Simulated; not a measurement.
# KTe (P6_3/mmc): relaxation for a chemical potential

Aim: the relaxed structure and energy per atom of KTe (P6_3/mmc), a reference for formation energies.

Program: an electronic-structure code. Level of theory: plane-wave PAW DFT, PBEsol; relaxation of a reference phase for chemical potentials; PAW set soft_1. Results are calculated unless marked as measured.

### 1. Starting point

It takes space group P6_3/mmc (No. 194, hexagonal). The conventional cell has a = 5.628 Å, b = 5.628 Å, c = 12.288 Å, α = 90.00°, β = 90.00°, γ = 120.00°. Nearest to K lie 6 Te at 3.65 Å. K has 6 Te at 3.54 Å nearest. Te has 1 Te at 2.82 Å and 6 K at 3.54 to 3.65 Å nearest. Farther neighbours and most contacts between anions are not listed.

### 2. Reference phase

Cell and atoms are relaxed together, until forces and stress fall under their thresholds.

The input, pbesol/input.yaml:

```yaml
crystal:
  lattice:
    - [5.6279717, 0.0, 0.0]
    - [-2.8139859, 4.8739665, 0.0]
    - [0.0, 0.0, 12.2878252]
  atoms:
    - { symbol: K, position: [0.0, 0.0, 0.0] }
    - { symbol: K, position: [0.0, 0.0, 0.5] }
    - { symbol: K, position: [0.33333333, 0.66666667, 0.25] }
    - { symbol: K, position: [0.66666667, 0.33333333, 0.75] }
    - { symbol: Te, position: [0.33333333, 0.66666667, 0.63538675] }
    - { symbol: Te, position: [0.66666667, 0.33333333, 0.13538675] }
    - { symbol: Te, position: [0.66666667, 0.33333333, 0.36461325] }
    - { symbol: Te, position: [0.33333333, 0.66666667, 0.86461325] }
basis:
  ecutwfc: 420
  xc_grid: 2
hamiltonian:
  xc: pbesol
  pseudopotentials: { kind: paw, paw: { folder: soft_1 }, xc_functional: pbe }
kpoints:
  mp_grid: { grid: [6, 6, 3] }
scf:
  occupations: { method: fermi_dirac, width: 0.01 }
  max_iter: 150
output:
  forces: true
  stress: true
relax:
  f_tol: 0.01
  max_steps: 60
  cell: {}
checkpoint:
  write: "../pbesol.run"
  compress: false
  write_wavefunctions: false
  write_every: 100000
```

Run with:

```console
$ dft run input.yaml --threads 4 --pin off --max-ram 7536MiB --backend cpu --events-out ev --progress --plain --runs-dir out
```

Numbers of over 12 decimals in the logs are rounded to 6 here.

The log of the run:

```text
[... repeated set-up lines and file paths are left out, and long positions are rounded to six places ...]
Engine: dft, aarch64-unknown-linux-gnu
Pseudopotentials: kind: paw
Pseudopotential: K, paw, valence charge 9, recommended cutoff 420 eV (normal), soft_1/K.paw
Pseudopotential: Te, paw, valence charge 16, recommended cutoff 420 eV (normal), soft_1/Te.paw
Functional definition: PBEsol
  exchange = pbesol_x
  correlation = pbesol_c
Crystal: 8 atoms, lattice volume = 337.062 Å³
Basis set: ecut = 420 eV, 6569 PW (Γ), exchange–correlation on 80×80×180 points (8 copies of the dense FFT grid, shifted against one another)
Bands: 60, of which v1, the nominal top of the filled ones, is band 50 counted from 1 (49 counted from 0)
Symmetry: 24 space group operations
Space group: P63/mmc (ITA 194), of the structure as read, at distance tolerance 7.0e-5 Å
k-points: 14 of 108
Non-local potential: K, projectors of the file, l = 0: 3, l = 1: 2, l = 2: 2
Non-local potential: Te, projectors of the file, l = 0: 2, l = 1: 2, l = 2: 2, l = 3: 1
PAW form: soft (Blöchl's): semilocal exchange-correlation on the pseudo side does not see the compensation charge
PAW frozen core: K, regenerated for the run's functional, and the local potential with it (the file was generated under x = pbe(κ = 0.804, μ = 0.219515), c = pbe(β = 0.066725))
PAW frozen core: Te, regenerated for the run's functional, and the local potential with it (the file was generated under x = pbe(κ = 0.804, μ = 0.219515), c = pbe(β = 0.066725))
PAW one-centre angular grid: K, 110 points (default); XC on 64 Gauss nodes
PAW one-centre angular grid: Te, 590 points (default); XC on 64 Gauss nodes
Initial density: superposition of atomic densities (chi_scale 0.1, normalization cell, long waves kept (reshape's long-wave potential 0.00 eV rms))
Initial wavefunctions: pseudopotential atomic-orbital guess
Functional: x = pbesol(κ = 0.804, μ = 0.123457), c = pbesol(β = 0.046)
SCF iter   1: F=—  HF=-33679.503913 eV  |F-HF|=—  |Δ(HF+E_count)|=         —  Δρ=3.13e-2  dr2=6.48e0  ethr=3.10e-3  ⟨swp⟩=9.9  Hψ=3690  notcnv=0  defer=1
preconditioner: auto → Resta (q_TF=auto, 2.228 Å⁻¹)  ε∞=3.3  [insulator: Δε(μ)=0.626 eV  Ē_g=7.032 eV  σ=0.010 eV  W_gap=1.00  n_scr=50 (ndim 8)  ℏωp=10.7 eV  f_vac=0.017  D(μ)=0.00/eV (n_scr^D=0)  ε∞_Penn≈3.3]
SCF iter   2: F=—  HF=-33677.268236 eV  |F-HF|=—  |Δ(HF+E_count)|=    2.24e0  Δρ=1.31e-2  dr2=1.12e0  ethr=3.10e-3  ⟨swp⟩=3.9  Hψ=2080  notcnv=0  defer=77
SCF iter   3: F=—  HF=-33676.880218 eV  |F-HF|=—  |Δ(HF+E_count)|=   3.88e-1  Δρ=4.09e-3  dr2=8.71e-2  ethr=1.12e-3  ⟨swp⟩=3.7  Hψ=1618  notcnv=0  defer=77
SCF iter   4: F=—  HF=-33676.886088 eV  |F-HF|=—  |Δ(HF+E_count)|=   5.87e-3  Δρ=9.68e-4  dr2=8.54e-3  ethr=8.71e-5  ⟨swp⟩=3.5  Hψ=1281  notcnv=0  defer=77
SCF iter   5: F=—  HF=-33676.890568 eV  |F-HF|=—  |Δ(HF+E_count)|=   4.48e-3  Δρ=3.24e-4  dr2=7.64e-4  ethr=8.54e-6  ⟨swp⟩=4.1  Hψ=1263  notcnv=0  defer=77
SCF iter   6: F=—  HF=-33676.891836 eV  |F-HF|=—  |Δ(HF+E_count)|=   1.27e-3  Δρ=1.00e-4  dr2=6.08e-5  ethr=7.64e-7  ⟨swp⟩=4.1  Hψ=1515  notcnv=0  defer=77
SCF iter   7: F=—  HF=-33676.892030 eV  |F-HF|=—  |Δ(HF+E_count)|=   1.95e-4  Δρ=3.55e-5  dr2=8.63e-6  ethr=6.08e-8  ⟨swp⟩=2.1  Hψ=1552  notcnv=0  defer=77
SCF iter   8: F=—  HF=-33676.892050 eV  |F-HF|=—  |Δ(HF+E_count)|=   2.01e-5  Δρ=8.89e-6  dr2=5.67e-7  ethr=8.63e-9  ⟨swp⟩=2.1  Hψ=1562  notcnv=0  defer=77
SCF iter   9: F=-33676.892052 eV  HF=-33676.892052 eV  |F-HF|=4.37e-8  |Δ(HF+E_count)|=   1.36e-6  Δρ=2.31e-6  dr2=3.81e-8  ethr=1.00e-10  ⟨swp⟩=5.0  Hψ=2885  notcnv=0
SCF 1 converged in 9 iterations: F = -33676.892052 eV  dr2 = 3.81e-8
  greatest PAW one-centre occupation: 0.998 electrons in one spin orbital (limit 2), on the Te atom at site 7 (counted from 0), in its partial waves of l = 2
relax step   1: F+E_penalty+E_count = -33676.89205155 eV  Δ(F+E_penalty+E_count) = +0.000e0 eV  max|allowed force component| = 2.982e-2 eV/Å  Δτ_max = 0.0000 Å  P = -0.626 GPa  Ω = 337.062 Å³  (9 SCF iters, dr2 threshold 1.00e-7 eV, accepted)
[... the SCF cycles and remarks between the steps are left out from here to the last step ...]
relax step   2: F+E_penalty+E_count = -33676.91429572 eV  Δ(F+E_penalty+E_count) = -2.224e-2 eV  max|allowed force component| = 2.837e-2 eV/Å  Δτ_max = 0.0084 Å  P = -0.336 GPa  Ω = 329.840 Å³  energy of the carried Pulay correction = +5.563e-4 eV  (5 SCF iters, dr2 threshold 8.00e-7 eV, accepted)
relax step   3: F+E_penalty+E_count = -33676.92633634 eV  Δ(F+E_penalty+E_count) = -1.204e-2 eV  max|allowed force component| = 8.171e-3 eV/Å  Δτ_max = 0.0244 Å  P = +0.051 GPa  Ω = 319.005 Å³  energy of the carried Pulay correction = +1.430e-3 eV  (6 SCF iters, dr2 threshold 3.20e-7 eV, accepted)
relax step   4: F+E_penalty+E_count = -33676.92653809 eV  Δ(F+E_penalty+E_count) = -2.018e-4 eV  max|allowed force component| = 2.673e-3 eV/Å  Δτ_max = 0.0014 Å  P = +0.004 GPa  Ω = 320.190 Å³  energy of the carried Pulay correction = +1.332e-3 eV  (5 SCF iters, dr2 threshold 1.61e-8 eV, accepted)
Basis set: ecut = 420 eV, 6245 PW (Γ), exchange–correlation on 80×80×162 points (8 copies of the dense FFT grid, shifted against one another)
Initial wavefunctions: pseudopotential atomic-orbital guess (no wavefunctions were taken with the density)
iter 1 solved again at ethr=5.60e-7 eV; its pass at ethr=3.10e-3 eV (dr2=5.60e-4 eV) is discarded
SCF iter   1: F=—  HF=-33676.925005 eV  |F-HF|=—  |Δ(HF+E_count)|=         —  Δρ=4.17e-5  dr2=1.55e-6  ethr=5.60e-7  ⟨swp⟩=6.1  Hψ=6304  notcnv=0  defer=1
SCF iter   2: F=—  HF=-33676.925190 eV  |F-HF|=—  |Δ(HF+E_count)|=   1.85e-4  Δρ=1.89e-5  dr2=2.29e-7  ethr=1.55e-9  ⟨swp⟩=2.1  Hψ=1544  notcnv=0
SCF iter   3: F=—  HF=-33676.925191 eV  |F-HF|=—  |Δ(HF+E_count)|=   3.54e-7  Δρ=4.52e-6  dr2=1.49e-8  ethr=2.29e-10  ⟨swp⟩=2.0  Hψ=1540  notcnv=0
SCF iter   4: F=—  HF=-33676.925191 eV  |F-HF|=—  |Δ(HF+E_count)|=   2.85e-8  Δρ=7.74e-7  dr2=5.13e-10  ethr=1.49e-11  ⟨swp⟩=3.0  Hψ=1316  notcnv=0
SCF iter   5: F=-33676.925191 eV  HF=-33676.925191 eV  |F-HF|=1.60e-10  |Δ(HF+E_count)|=   1.48e-9  Δρ=1.58e-7  dr2=6.66e-11  ethr=1.00e-12  ⟨swp⟩=5.0  Hψ=3163  notcnv=0
SCF 5 converged in 5 iterations: F = -33676.925191 eV  dr2 = 6.66e-11
relax step   5: F+E_penalty+E_count = -33676.92519074 eV  Δ(F+E_penalty+E_count) = +1.347e-3 eV  max|allowed force component| = 2.769e-3 eV/Å  Δτ_max = 0.0000 Å  P = +0.003 GPa  Ω = 320.190 Å³  stress off target by 9.88e-3 GPa  SCF on the basis re-selected at this cell (its energy is not comparable with the rows above)  (5 SCF iters)
basis re-selected at this cell: Δ(F+E_penalty+E_count) = +1.347e-3 eV, ΔP = -0.001 GPa vs the last step (what re-selecting the basis moved, of the pressure what is left beyond the Pulay correction that the steps carried, after the strain that the cell walked [...]
SCF converged after 5 iterations
Free energy (F): -33676.925191 eV
Harris-Foulkes:  -33676.925191 eV  (|F-HF|=1.60e-10)
Internal energy: -33676.925191 eV  (E = F + TS)
E sigma→0 (E₀):  -33676.925191 eV
Fermi energy:    4.894711 eV
--- Per-component energies (eV) ---
  E_band       = -1651.951874
  E_kinetic    = 1709.712494
  E_local      = -10402.029636  (includes V_loc(G=0)·N_el)
  E_nonlocal   = 330.390724
  E_hartree    = 4743.439219
  E_xc         = -1019.977433
  E_vxc        = -1063.067013  (∫ρ·V_xc dr)
  E_paw        = -21427.593665  (= ΣΔE_a)
  E_vpaw       = -1713.837137  (= ΣTr[D̂ρ^β])
  E_aug_tail   = 0.000325  (compensation charges beyond the density's cutoff)
  E_ewald      = -7612.798005
  E_core_change = 1.930786  (= ΣΔE_core)
  E_smearing   = -0.000000  (= −TS)
  E_closure    = -0.000000  (closes the sum)
  Σ components = -33676.925191   (vs F -33676.925191, Δ=0.00e0)
--- Forces (eV/Å), atoms counted from 1 ---
  atom   1  K     -0.00000000     0.00000000    -0.00000000
  atom   2  K     -0.00000000     0.00000000     0.00000000
  atom   3  K     -0.00000000     0.00000000     0.00000000
  atom   4  K      0.00000000    -0.00000000     0.00000000
  atom   5  Te    -0.00000000     0.00000000    -0.00276881
  atom   6  Te     0.00000000    -0.00000000    -0.00276881
  atom   7  Te     0.00000000    -0.00000000     0.00276881
  atom   8  Te    -0.00000000     0.00000000     0.00276881
  max |Σ_I F_I| component: 1.45e-18 eV/Å
--- Stress (GPa, compression-positive) ---
        0.009659      -0.000000       0.000000
       -0.000000       0.009659       0.000000
        0.000000       0.000000      -0.009883
  P = ⅓ Tr σ = 0.0031 GPa (0.031 kbar)
--- Relaxed structure (4 steps of the walk, 4 accepted, 1 SCFs on fresh bases) ---
  F+E_penalty+E_count = -33676.92519074 eV   max|allowed force component| = 2.769e-3 eV/Å   (the final SCF, on the basis selected at the relaxed cell)
  cell:  # Å, volume = 320.1896 Å³
    - [5.553310, 2.8484552008056858e-8, 0.0]
    - [-2.776655, 4.809308, 0.0]
    - [0.0, 0.0, 11.988718]
  atoms:
    - { symbol: K, position: [0, 0, 0] }
    - { symbol: K, position: [0, 0, 0.5] }
    - { symbol: K, position: [0.333333, 0.666667, 0.25] }
    - { symbol: K, position: [0.666667, 0.333333, 0.75] }
    - { symbol: Te, position: [0.333333, 0.666667, 0.632834] }
    - { symbol: Te, position: [0.666667, 0.333333, 0.132834] }
    - { symbol: Te, position: [0.666667, 0.333333, 0.367166] }
    - { symbol: Te, position: [0.333333, 0.666667, 0.867166] }
```

It took 15 s on 4 threads of Arm Neoverse V2, shared host; peak memory 0.85 GiB; 56 s of CPU time.

Step by step:

```
step  energy less that of the first step (eV)  largest force component (eV/Å)  pressure (GPa)  volume (Å³)
   1                                   0.0000                          0.0298           -0.63       337.06
   2                                  -0.0222                          0.0284           -0.34       329.84
   3                                  -0.0343                          0.0082            0.05       319.01
   4                                  -0.0345                          0.0027            0.00       320.19
  5*                                  -0.0331                          0.0028            0.00       320.19
```

Relaxation steps marked * repeat the geometry before them on a plane-wave basis chosen anew for their cell, so energy and pressure can jump there.

The run keeps the 24 symmetry operations that it works with, so distortions that break them were not tested.

```
conventional cell, symmetrised  before   after  change
                         a (Å)   5.628   5.553  -1.3 %
                         b (Å)   5.628   5.553  -1.3 %
                         c (Å)  12.288  11.989  -2.4 %
              volume (Å³/atom)   42.13   40.02  -5.0 %
```

The atoms that moved most (Å, as changes of fractional coordinates times the final cell):

```
atom     dx     dy      dz  length
 Te7  0.000  0.000   0.031   0.031
 Te5  0.000  0.000  -0.031   0.031
 Te6  0.000  0.000  -0.031   0.031
 Te8  0.000  0.000   0.031   0.031
```

The relaxed structure:

```xyz
8
Lattice="5.5533 0.0000 0.0000 -2.7767 4.8093 0.0000 0.0000 0.0000 11.9887" Properties=species:S:1:pos:R:3 pbc="T T T"
K     0.0000    0.0000    0.0000
K     0.0000    0.0000    5.9944
K     0.0000    3.2062    2.9972
K     2.7767    1.6031    8.9915
Te    0.0000    3.2062    7.5869
Te    2.7767    1.6031    1.5925
Te    2.7767    1.6031    4.4019
Te    0.0000    3.2062   10.3962
```

This step gave:

- energy per atom on the program's zero: -4209.6156 eV

The relaxation ends with a largest force component of 0.0028 eV/Å and a pressure of 0.00 GPa.

### 3. What came out

| Item | Value |
| --- | --- |
| formation energy from K (bcc) and Te (trigonal tellurium) | -0.800 eV/atom |
| volume per atom, start and end | 42.13 and 40.02 Å³ |
| cell vectors at the end, lengths | 5.553, 5.553, 11.989 Å |

The cell shrank by 5.0 % in volume. First to last step the energy falls by 0.033 eV, across changes of basis; the largest move, 0.031 Å, is that of Te7 and 3 other atoms alike. The energy per atom is on the program's own zero and has a meaning only in differences between runs alike.

[Logs are printed without paths, hosts, clocks, repeated set-up lines and the standing remarks that a program may print on its own settings, such as how far it seeks lower states.]

[Elemental Th, Pa, Ac and Ra were run at their measured lattice, without relaxation.]

[Hosts, paths, dates, database ids (printed as entryN), source tags and the programs' standing remarks are cut or masked in the printed files.]
